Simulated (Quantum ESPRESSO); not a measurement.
Records of electronic-structure calculations.

```cif
data_cspbcl3
_symmetry_space_group_name_H-M 'Pm-3m'
_symmetry_Int_Tables_number 221
_cell_length_a 5.5290
_cell_length_b 5.5290
_cell_length_c 5.5290
_cell_angle_alpha 90.000
_cell_angle_beta 90.000
_cell_angle_gamma 90.000
_cell_volume 169.02
loop_
_atom_site_label
_atom_site_type_symbol
_atom_site_symmetry_multiplicity
_atom_site_Wyckoff_symbol
_atom_site_fract_x
_atom_site_fract_y
_atom_site_fract_z
_atom_site_occupancy
Cs1 Cs 1 a 0.00000 0.00000 0.00000 1
Pb1 Pb 1 b 0.50000 0.50000 0.50000 1
Cl1 Cl 3 c 0.50000 0.50000 0.00000 1
_calc_subject 'CsPbCl3 (Pm-3m): zone-centre phonons'
_calc_method 'DFT LDA, scalar-relativistic, plane waves, PseudoDojo norm-conserving pseudopotentials'
_calc_program 'Quantum ESPRESSO 7.5'
_calc_settings_of_one_run 'cutoff 62 Ry, 4×4×4 k-mesh, fixed occupations, response threshold 1.00e-18, field response on, q point (0, 0, 0)'
_calc_notes 'The field response is not converged in its k mesh. ε∞, the Born charges and what follows from them are probably not converged in the k mesh. These are harmonic frequencies at zero temperature: anharmonic shifts and linewidths and thermal expansion are left out. Spin-orbit coupling is left out, which can matter for the heavy elements here.'
_calc_space_group_after_relaxation 'Pm-3m'
_calc_volume_per_atom '33.8 Å³'
_calc_gap_on_the_k_mesh '1.55 eV'
_calc_highest_optical_zone_centre_mode_no_lo_to_term '160.7 cm⁻¹'
_calc_lowest_optical_zone_centre_mode '-37.4 cm⁻¹'
_calc_highest_mode_moved_by_the_lo_to_term_probably_not_converged_in_the_k_mesh '253.3 cm⁻¹'
_calc_mean_high_frequency_dielectric_constant_probably_not_converged_in_the_k_mesh '5.50'
_calc_largest_born_charge_in_size_third_of_the_trace_probably_not_converged_in_the_k_mesh '3.96 e'
_calc_imaginary_optical_modes_at_the_zone_centre_no_q_mesh_in_this_session 'yes'
```

Measured cost of this study's runs, whether or not they are used above (LDA, CsPbCl3, 5 atoms, k-mesh 4×4×4), on shared hosts:

| program | run | cutoff | hardware | runs | wall time |
| --- | --- | --- | --- | --- | --- |
| Quantum ESPRESSO's pw.x | SCF | 62 Ry | 4 MPI ranks of Intel Xeon at 2.70GHz | 2 | 15 to 18 s each |
| Quantum ESPRESSO's pw.x | cell relaxation | 74 Ry | 4 MPI ranks of Intel Xeon at 2.70GHz | 1 | 2.2 min |
| Quantum ESPRESSO's ph.x | phonons by linear response | 62 Ry | 4 MPI ranks of Intel Xeon at 2.70GHz | 1 | 12 min |
| Quantum ESPRESSO's dynmat.x | zone-centre modes, IR and Raman | 62 Ry | 1 thread of Intel Xeon at 2.70GHz | 3 | 0.75 to 0.78 s each |
| Quantum ESPRESSO's dynmat.x | zone-centre modes, IR and Raman (altered settings) | 62 Ry | 1 thread of Intel Xeon at 2.70GHz | 1 | 0.7 s |

Each time is that of one step. Some steps read the files of earlier runs, which need not all be listed here.

[Host names and launcher messages were left out of these logs when they were recorded.]

[Logs are printed without paths, hosts, clocks, repeated set-up lines and the standing remarks that a program may print on its own settings, such as how far it seeks lower states.]

[Hosts, paths, dates, database ids (printed as entryN), source tags and the programs' standing remarks are cut or masked in the printed files.]
